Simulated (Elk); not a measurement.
# LiVS2: magnetism against a distortion at fixed volume

How does a distortion at fixed volume change the magnetic state of LiVS2?

Program: Elk 11.2.3 (patched build). Level of theory: PBEsol with U = 4.10 eV, J = 0.90 eV on V d; all-electron APW+lo, Dirac cores, scalar-relativistic bands. Results are calculated unless marked as measured.

## 1. Starting point

The structure is trigonal, space group P-3m1 (No. 164). The conventional cell has a = 3.380 Å, b = 3.380 Å, c = 6.138 Å, α = 90.00°, β = 90.00°, γ = 120.00°. Nearest to Li lie 6 S at 2.54 Å. Nearest to V lie 6 S at 2.43 Å. Nearest to S lie 3 V at 2.43 Å and 3 Li at 2.54 Å. Farther neighbours and most contacts between anions are not listed.

## 2. Factor 0.92, start ferro +

The series opens at one end, with each start in turn. A Hubbard U of customary size acts on the open shell; it was not fitted to this crystal.

Lengths along c scale by the factor and those normal to it by its inverse root. Atoms keep their fractional places. The sphere radii are fixed at values that fit the tightest cell, so that all points share one basis rule.

The last three numbers of an atom's line are a seed field in its sphere. It points against the wanted moment and shrinks by the factor reducebf each loop.

The input, elk.in:

```
! muffin-tin radii typed in the species files (bohr): Li 1.7665, S 2.159, V 2.3553
tasks
  0

xctype
  22

rgkmax
  7.0

nempty
  14

swidth
  0.003

reducebf
  0.6

epsengy
  1e-05

maxscl
  100

lmaxi
  3

spinpol
  .true.

sppath
  './'

avec
  6.65978484443 0.00000000000 0.00000000000
  -3.32989242221 5.76754285898 0.00000000000
  0.00000000000 0.00000000000 10.67138169152

atoms
  3
  'Li.in'
  1
  0.0000000000 0.0000000000 0.5000000000   0.000000 0.000000 0.000000
  'V.in'
  1
  0.0000000000 0.0000000000 0.0000000000   0.000000 0.000000 -0.200000
  'S.in'
  2
  0.3333333333 0.6666666667 0.2350000000   0.000000 0.000000 0.000000
  0.6666666667 0.3333333333 0.7650000000   0.000000 0.000000 0.000000

ngridk
  6 6 6

dft+u
  1 1
  2 2 0.150672 0.033074
```

Command:

```console
$ OMP_NUM_THREADS=4 elk
```

Numbers of over 12 decimals in the logs are rounded to 6 here.

The log of the run:

```text
Warning(gndstate): forces or DFT+U at lmaxo under 8 : 6
  [figures from our tests cut]: type lmaxo 8 and lmaxapw 10

--- INFO.OUT ---
┌─────────────────────────┐
│ Elk code version 11.2.3 │
└─────────────────────────┘

All units are atomic (Hartree, Bohr, etc.)

┌─────────────────────────────────────────────────┐
│ Ground-state run starting from atomic densities │
└─────────────────────────────────────────────────┘

Lattice vectors :
   6.659784844       0.000000000       0.000000000
  -3.329892422       5.767542859       0.000000000
   0.000000000       0.000000000       10.67138169

Species : 1 (Li)
 parameters loaded from : Li.in
 name : lithium
 nuclear charge    :   -3.000000000
 electronic charge :    3.000000000
 atomic mass :    12652.66898
 muffin-tin radius :    1.766500000
 number of radial points in muffin-tin :    593
 inner part over the whole radius :   0.9866641740E-02
 number on inner part of muffin-tin    :    401
 approximate nuclear radius :   0.4000070961E-04
 number of mesh points to nuclear radius :    148
 atomic positions (lattice), magnetic fields (Cartesian) :
  1 :   0.00000000  0.00000000  0.00000000    0.00000000  0.00000000  0.00000000

Species : 2 (V)
 parameters loaded from : V.in
 name : vanadium
 nuclear charge    :   -23.00000000
 electronic charge :    23.00000000
 atomic mass :    92860.67382
 muffin-tin radius :    2.355300000
 number of radial points in muffin-tin :    993
 inner part over the whole radius :   0.9975594741E-02
 number on inner part of muffin-tin    :    699
 approximate nuclear radius :   0.6897515165E-04
 number of mesh points to nuclear radius :    327
 atomic positions (lattice), magnetic fields (Cartesian) :
  1 :   0.00000000  0.00000000  0.50000000    0.00000000  0.00000000 -0.20000000

Species : 3 (S)
 parameters loaded from : S.in
 name : sulphur
 nuclear charge    :   -16.00000000
 electronic charge :    16.00000000
 atomic mass :    58450.91931
 muffin-tin radius :    2.159000000
 number of radial points in muffin-tin :    793
 inner part over the whole radius :   0.9946863854E-02
 number on inner part of muffin-tin    :    554
 approximate nuclear radius :   0.6195814986E-04
 number of mesh points to nuclear radius :    251
 atomic positions (lattice), magnetic fields (Cartesian) :
  1 :   0.33333333 -0.33333333 -0.26500000    0.00000000  0.00000000  0.00000000
  2 :  -0.33333333  0.33333333  0.26500000    0.00000000  0.00000000  0.00000000

Total number of atoms per unit cell :    4
Total muffin-tin volume :    162.1300354
 ratio of muffin-tin to unit cell volume :   0.3955412616

Spin treatment :
 spin-polarised
 global magnetic field (Cartesian) :    0.000000000       0.000000000       0.000000000
 collinear magnetisation in z-direction

Number of Bravais lattice symmetries :   24
Number of crystal symmetries         :   12
Crystal has inversion symmetry
Real symmetric eigensolver will be used

k-point grid :      6     6     6
k-point offset :    0.000000000       0.000000000       0.000000000
k-point set is reduced with full crystal symmetry group
Total number of k-points :       34

Muffin-tin radius times maximum |G+k| :    7.000000000
 using average radius
Maximum |G+k| for APW functions       :    3.317614161
Maximum (1/2)|G+k|²                   :    5.503281862
Maximum |G| for potential and density :    12.00000000
Constant for pseudocharge density :    7
 order of it for each species :   14  14  14
 order of it for pair densities of each species (exact exchange by exxq0 0: 14) :    5  12  10
Radial integration step length :    1

G-vector grid sizes :     27    27    42
Number of G-vectors :    11927

Maximum angular momentum used for
 APW functions            :    8
 outer part of muffin-tin :    6
 inner part of muffin-tin :    3

Number of empty states         :     56
Total number of valence states :    142
Total number of core states    :     30

Third-order local-orbitals added for an l without core states : T
Total number of local-orbitals :     37

Exchange-correlation functional :     22     0     0
 PBEsol, Phys. Rev. Lett. 100, 136406 (2008)
 gradient requirement :    1
 generalised gradient approximation (GGA)

DFT+U calculation
 fully localised limit (FLL)
 see Phys. Rev. B 52, R5467 (1995)
 species : 2 (V), l = 2, U =   0.15067200, J =   0.03307400

Smearing type :    3
 Fermi-Dirac
Smearing width :   0.3000000000E-02
Effective electronic temperature (K) :    947.3250744

Mixing type :    3
 Broyden mixing, J. Phys. A: Math. Gen. 17, L317 (1984)

Kohn-Sham potential initialised from atomic data

┌──────────────────────────────┐
│ Self-consistent loop started │
└──────────────────────────────┘

┌─────────────────┐
│ Loop number : 1 │
└─────────────────┘

Energies :
 Fermi                       :     0.143697
 sum of occupied eigenvalues :     -1007.5161662064
 electron kinetic            :      1764.2419420540
 core electron kinetic       :      1648.2626230183
 Coulomb                     :     -3421.6876402296
 Coulomb potential           :     -2643.9507521192
 nuclear-nuclear             :     -269.04985326201
 electron-nuclear            :     -3668.1860643463
 Hartree                     :      515.54827737871
 Madelung                    :     -2099.7122641700
 xc potential                :     -127.74363226409
 xc effective B-field        :    -0.54960510178923E-01
 external B-field            :      0.000000
 exchange                    :     -93.454326708073
 correlation                 :     -2.726813
 DFT+U                       :     0.63122642814026E-01
 electron entropic           :    -0.30571220850472E-02
 total energy                :     -1753.5667726228
 (external B-field energy excluded from total)

Density of states at Fermi energy :    110.9617889
 (states/Hartree/unit cell)

Estimated indirect band gap :   0.2613397511E-03
 from k-point 6 to k-point 20
Estimated direct band gap   :   0.1497611740E-02
 at k-point 4

Charges :
 core                        :    30.00000000
 valence                     :    28.00000000
 interstitial                :    5.469120272
 muffin-tins (core leakage)
  species : 1 (Li)
   atom 1                    :    2.146176075     (   0.000000000    )
  species : 2 (V)
   atom 1                    :    21.18557938     ( -0.2210269390E-06)
  species : 3 (S)
   atom 1                    :    14.59956214     (  0.9470677827E-04)
   atom 2                    :    14.59956214     (  0.9470677827E-04)
 total in muffin-tins        :    52.53087973
 total calculated charge     :    57.99893734
 total charge                :    58.00000000
 error                       :   0.1062659112E-02

Moments :
 interstitial                :   0.2097079849
 muffin-tins
  species : 1 (Li)
   atom 1                    :   0.3107426063E-02
  species : 2 (V)
   atom 1                    :    1.607974412
  species : 3 (S)
   atom 1                    :  -0.1465532032E-01
   atom 2                    :  -0.1465532032E-01
 total in muffin-tins        :    1.581771197
 total moment                :    1.791479182

[... earlier loops left out ...]

┌──────────────────┐
│ Loop number : 30 │
└──────────────────┘

Energies :
 Fermi                       :     0.221836
 sum of occupied eigenvalues :     -1001.9995930047
 electron kinetic            :      1766.2094099566
 core electron kinetic       :      1648.1482346148
 Coulomb                     :     -3422.9765848554
 Coulomb potential           :     -2642.3062652022
 nuclear-nuclear             :     -269.04985326201
 electron-nuclear            :     -3672.4205892124
 Hartree                     :      518.49385761897
 Madelung                    :     -2101.8234522543
 xc potential                :     -125.81658248421
 xc effective B-field        :    -0.86155402981870E-01
 external B-field            :      0.000000
 exchange                    :     -93.617834630586
 correlation                 :     -2.726052
 DFT+U                       :     0.108845
 electron entropic           :    -0.13124731519012E-04
 total energy                :     -1753.0022294835
 (external B-field energy excluded from total)

Density of states at Fermi energy :   0.1864184067
 (states/Hartree/unit cell)

Estimated indirect band gap :   0.3260586644E-01
 from k-point 5 to k-point 34
Estimated direct band gap   :   0.4074588476E-01
 at k-point 1

Charges :
 core                        :    30.00000000
 valence                     :    28.00000000
 interstitial                :    5.423996544
 muffin-tins (core leakage)
  species : 1 (Li)
   atom 1                    :    2.147539868     (   0.000000000    )
  species : 2 (V)
   atom 1                    :    21.41652865     ( -0.2210323835E-06)
  species : 3 (S)
   atom 1                    :    14.50596747     (  0.9444374107E-04)
   atom 2                    :    14.50596747     (  0.9444374107E-04)
 total in muffin-tins        :    52.57600346
 total calculated charge     :    57.99899244
 total charge                :    58.00000000
 error                       :   0.1007556619E-02

Moments :
 interstitial                :   0.1930638804
 muffin-tins
  species : 1 (Li)
   atom 1                    :   0.2178876340E-02
  species : 2 (V)
   atom 1                    :    1.811522501
  species : 3 (S)
   atom 1                    :  -0.3318210860E-02
   atom 2                    :  -0.3318210860E-02
 total in muffin-tins        :    1.807064956
 total moment                :    2.000128836

┌──────────────────────────────┐
│ Self-consistent loop stopped │
└──────────────────────────────┘

Warning : forces or DFT+U at lmaxo under 8 : 6

Wrote STATE.OUT
```

Run time: 2.7 min. Hardware: 4 threads of Arm Neoverse V2, shared host; peak memory 0.31 GiB; 10 min of CPU time.

Spin moment in the muffin-tin sphere by atom:

| atom | spin moment in the muffin-tin sphere (μB) |
| --- | --- |
| Li1 | 0.00 |
| V2 | 1.81 |
| S3 | 0.00 |
| S4 | 0.00 |

Read from the output:

| Property | Result |
| --- | --- |
| density of states at the Fermi level | 0.006851 states/eV/cell |
| moment between the spheres | 0.1931 μB |
| magnetization | 2.000 μB |
| final state | ferromagnetic |

After 30 cycles the largest moment stands at 1.81 μB.

## 3. Factor 0.92, start no spin polarisation

elk.in: that of step 2 with these lines changed.

```diff
@@ -16,5 +16,2 @@
 
-reducebf
-  0.6
-
 epsengy
@@ -27,5 +24,2 @@
   3
-
-spinpol
-  .true.
 
@@ -46,3 +40,3 @@
   1
-  0.0000000000 0.0000000000 0.0000000000   0.000000 0.000000 -0.200000
+  0.0000000000 0.0000000000 0.0000000000   0.000000 0.000000 0.000000
   'S.in'
```

Command:

```console
$ OMP_NUM_THREADS=4 elk
```

The log of the run:

```text
Warning(gndstate): forces or DFT+U at lmaxo under 8 : 6
  [figures from our tests cut]: type lmaxo 8 and lmaxapw 10

--- INFO.OUT ---
┌─────────────────────────┐
│ Elk code version 11.2.3 │
└─────────────────────────┘

All units are atomic (Hartree, Bohr, etc.)

┌─────────────────────────────────────────────────┐
│ Ground-state run starting from atomic densities │
└─────────────────────────────────────────────────┘

Lattice vectors :
   6.659784844       0.000000000       0.000000000
  -3.329892422       5.767542859       0.000000000
[...]
species : 2 (V)
   atom 1                    :    21.40712426     ( -0.2210350001E-06)
  species : 3 (S)
   atom 1                    :    14.46854072     (  0.9371109211E-04)
   atom 2                    :    14.46854072     (  0.9371109211E-04)
 total in muffin-tins        :    52.49200932
 total calculated charge     :    57.99900180
 total charge                :    58.00000000
 error                       :   0.9981998641E-03

┌──────────────────────────────┐
│ Self-consistent loop stopped │
└──────────────────────────────┘

Warning : forces or DFT+U at lmaxo under 8 : 6

Wrote STATE.OUT

[key lines of the parts left out:]
total energy                :     -1752.9549362062
```

Wall time 74 s (4 threads); peak memory 0.3 GiB; 4.6 min of CPU time.

Numbers from this step:

- density of states at the Fermi level: 2.905 states/eV/cell
- final state: non-magnetic (no spin polarisation)

It lies 1287 meV a seeded atom over the parallel start.

## 4. Factor 1.08, start ferro +

The other end of the series.

elk.in: that of step 3 with these lines changed.

```diff
@@ -16,2 +16,5 @@
 
+reducebf
+  0.6
+
 epsengy
@@ -25,2 +28,5 @@
 
+spinpol
+  .true.
+
 sppath
@@ -29,5 +35,5 @@
 avec
-  6.65978484443 0.00000000000 0.00000000000
-  -3.32989242221 5.76754285898 0.00000000000
-  0.00000000000 0.00000000000 10.67138169152
+  6.14670307895 0.00000000000 0.00000000000
+  -3.07335153947 5.32320101586 0.00000000000
+  0.00000000000 0.00000000000 12.52727415961
 
@@ -40,3 +46,3 @@
   1
-  0.0000000000 0.0000000000 0.0000000000   0.000000 0.000000 0.000000
+  0.0000000000 0.0000000000 0.0000000000   0.000000 0.000000 -0.200000
   'S.in'
```

Command:

```console
$ OMP_NUM_THREADS=4 elk
```

The log of the run:

```text
Warning(gndstate): forces or DFT+U at lmaxo under 8 : 6
  [figures from our tests cut]: type lmaxo 8 and lmaxapw 10

--- INFO.OUT ---
┌─────────────────────────┐
│ Elk code version 11.2.3 │
└─────────────────────────┘

All units are atomic (Hartree, Bohr, etc.)

┌─────────────────────────────────────────────────┐
│ Ground-state run starting from atomic densities │
└─────────────────────────────────────────────────┘

Lattice vectors :
   6.146703079       0.000000000       0.000000000
  -3.073351539       5.323201016       0.000000000
[...]
error                       :   0.7257031678E-03

Moments :
 interstitial                :   0.2322879088
 muffin-tins
  species : 1 (Li)
   atom 1                    :   0.2759988445E-02
  species : 2 (V)
   atom 1                    :    1.825342554
  species : 3 (S)
   atom 1                    :  -0.1115348721E-01
   atom 2                    :  -0.1115348721E-01
 total in muffin-tins        :    1.805795568
 total moment                :    2.038083477

┌──────────────────────────────┐
│ Self-consistent loop stopped │
└──────────────────────────────┘

Warning : forces or DFT+U at lmaxo under 8 : 6

Wrote STATE.OUT

[key lines of the parts left out:]
total energy                :     -1752.9871170844
```

Elapsed: 3.5 min, on 4 threads; peak memory 0.33 GiB.

Read from the output:

```
density of states at the Fermi level : 0.9624 states/eV/cell
moment between the spheres           : 0.2323 μB
magnetization                        : 2.038 μB
final state                          : ferromagnetic
largest moment                       : 1.825 μB
```

After 41 cycles the largest moment stands at 1.83 μB.

## 5. Another try

A slip in the input shows what the program catches and what it lets pass.

elk.in: that of step 2 with these lines changed.

```diff
@@ -1,2 +1 @@
-! muffin-tin radii typed in the species files (bohr): Li 1.7665, S 2.159, V 2.3553
 tasks
@@ -31,2 +30,8 @@
 
+mixtype
+  0
+
+beta0
+  0.002
+
 sppath
@@ -35,5 +40,5 @@
 avec
-  6.65978484443 0.00000000000 0.00000000000
-  -3.32989242221 5.76754285898 0.00000000000
-  0.00000000000 0.00000000000 10.67138169152
+  6.38784121907 0.00000000000 0.00000000000
+  -3.19392060954 5.53203277103 0.00000000000
+  0.00000000000 0.00000000000 11.59932792557
```

Command:

```console
$ OMP_NUM_THREADS=4 elk
```

The log of the run:

```text
┌─────────────────────────┐
│ Elk code version 11.2.3 │
└─────────────────────────┘

All units are atomic (Hartree, Bohr, etc.)

┌─────────────────────────────────────────────────┐
│ Ground-state run starting from atomic densities │
└─────────────────────────────────────────────────┘

Lattice vectors :
   6.387841219       0.000000000       0.000000000
  -3.193920610       5.532032771       0.000000000
   0.000000000       0.000000000       11.59932793

Species : 1 (Li)
 muffin-tin radius :    1.800000000
 atomic positions (lattice), magnetic fields (Cartesian) :
  1 :   0.00000000  0.00000000  0.00000000    0.00000000  0.00000000  0.00000000

Species : 2 (V)
 muffin-tin radius :    2.366627132
 atomic positions (lattice), magnetic fields (Cartesian) :
  1 :   0.00000000  0.00000000  0.50000000    0.00000000  0.00000000 -0.20000000

Species : 3 (S)
 muffin-tin radius :    2.169408204
 atomic positions (lattice), magnetic fields (Cartesian) :
  1 :   0.33333333 -0.33333333 -0.26500000    0.00000000  0.00000000  0.00000000
  2 :  -0.33333333  0.33333333  0.26500000    0.00000000  0.00000000  0.00000000

Total number of atoms per unit cell :    4
Total muffin-tin volume :    165.4874099
 ratio of muffin-tin to unit cell volume :   0.4037320952

Spin treatment :
 spin-polarised
 global magnetic field (Cartesian) :    0.000000000       0.000000000       0.000000000
 collinear magnetisation in z-direction

Number of Bravais lattice symmetries :   24
Number of crystal symmetries         :   12
Crystal has inversion symmetry
Real symmetric eigensolver will be used

k-point grid :      6     6     6
k-point offset :    0.000000000       0.000000000       0.000000000
k-point set is reduced with full crystal symmetry group
Total number of k-points :       34

Muffin-tin radius times maximum |G+k| :    7.000000000
 using average radius
Maximum |G+k| for APW functions       :    3.292009390
Maximum (1/2)|G+k|²                   :    5.418662913
Maximum |G| for potential and density :    12.00000000
Constant for pseudocharge density :    7
 order of it for each species :   14  14  14
 order of it for pair densities of each species (exact exchange by exxq0 0: 14) :    5  12  10
Radial integration step length :    1

G-vector grid sizes :     25    25    45
Number of G-vectors :    11973

Maximum angular momentum used for
 APW functions            :    8
 outer part of muffin-tin :    6

Number of empty states         :     56
Total number of valence states :    142
Total number of core states    :     30

Third-order local-orbitals added for an l without core states : T
Total number of local-orbitals :     37

Exchange-correlation functional :     22     0     0
 PBEsol, Phys. Rev. Lett. 100, 136406 (2008)
 gradient requirement :    1
 generalised gradient approximation (GGA)

DFT+U calculation
 fully localised limit (FLL)
 see Phys. Rev. B 52, R5467 (1995)
 species : 2 (V), l = 2, U =   0.15067200, J =   0.03307400

Smearing type :    3
 Fermi-Dirac
Smearing width :   0.3000000000E-02
Effective electronic temperature (K) :    947.3250744

Mixing type :    0
 Linear mixing

Kohn-Sham potential initialised from atomic data

┌──────────────────────────────┐
│ Self-consistent loop started │
└──────────────────────────────┘

[... earlier loops left out ...]

┌──────────────────┐
│ Loop number : 59 │
└──────────────────┘

[key lines of the parts left out:]
total energy                :     -1753.4797223216
```

Elapsed: 5 min, on 4 threads; peak memory 0.3 GiB.

The run was cut off at its time limit.

The fault put into the input: linear mixing far too weak.

After 58 loops the RMS change of the potential stands at 6e+00 Ha, falling at every loop but slowly.

Each cycle moves so little that the limit comes first; a larger step or a mixer with history is the cure.

## 6. All points

The largest sphere moment, ferro + by c at fixed volume:

| c at fixed volume (factor) | largest sphere moment, ferro + (μB) |
| --- | --- |
| 0.9200 | 1.81 |
| 0.9600 | 1.80 |
| 1.0000 | 1.79 |
| 1.0400 | 1.79 |
| 1.0800 | 1.83 |

Table of energy less that of the parallel start, no spin polarisation by c at fixed volume:

| c at fixed volume (factor) | energy less that of the parallel start, no spin polarisation (meV a seeded atom) |
| --- | --- |
| 0.9200 | 1287 |
| 0.9600 | 1174 |
| 1.0000 | 1048 |
| 1.0400 | 906 |
| 1.0800 | 757 |

## 7. Results

```
moment, parallel start                : 1.79 to 1.83 μB
states met from spin-polarised starts : ferromagnetic
```

What this shows: The moment of the parallel start goes from 1.81 μB at 0.92 to 1.83 μB at 1.08. The spinless run goes from 1287 to 757 meV a seeded atom against the parallel start. With a GGA and lmaxo under 10 this build's totals carry angular errors that reach some ten meV an atom in oxides, so smaller differences are in doubt. Under a U a part-filled d shell can order its orbitals; no such lower state was searched for, and the cell's symmetry can forbid it.

[Logs and program files are shortened in this print: banners, set-up blocks, solver, clock and traceback lines can be left out without a mark of their own.]

[Logs are printed without paths, hosts, clocks, repeated set-up lines and the standing remarks that a program may print on its own settings, such as how far it seeks lower states.]

[Hosts, paths, dates, database ids (printed as entryN), source tags and the programs' standing remarks are cut or masked in the printed files.]

[Where a cell is said to come from a database of computed structures, the database is the Materials Project.]
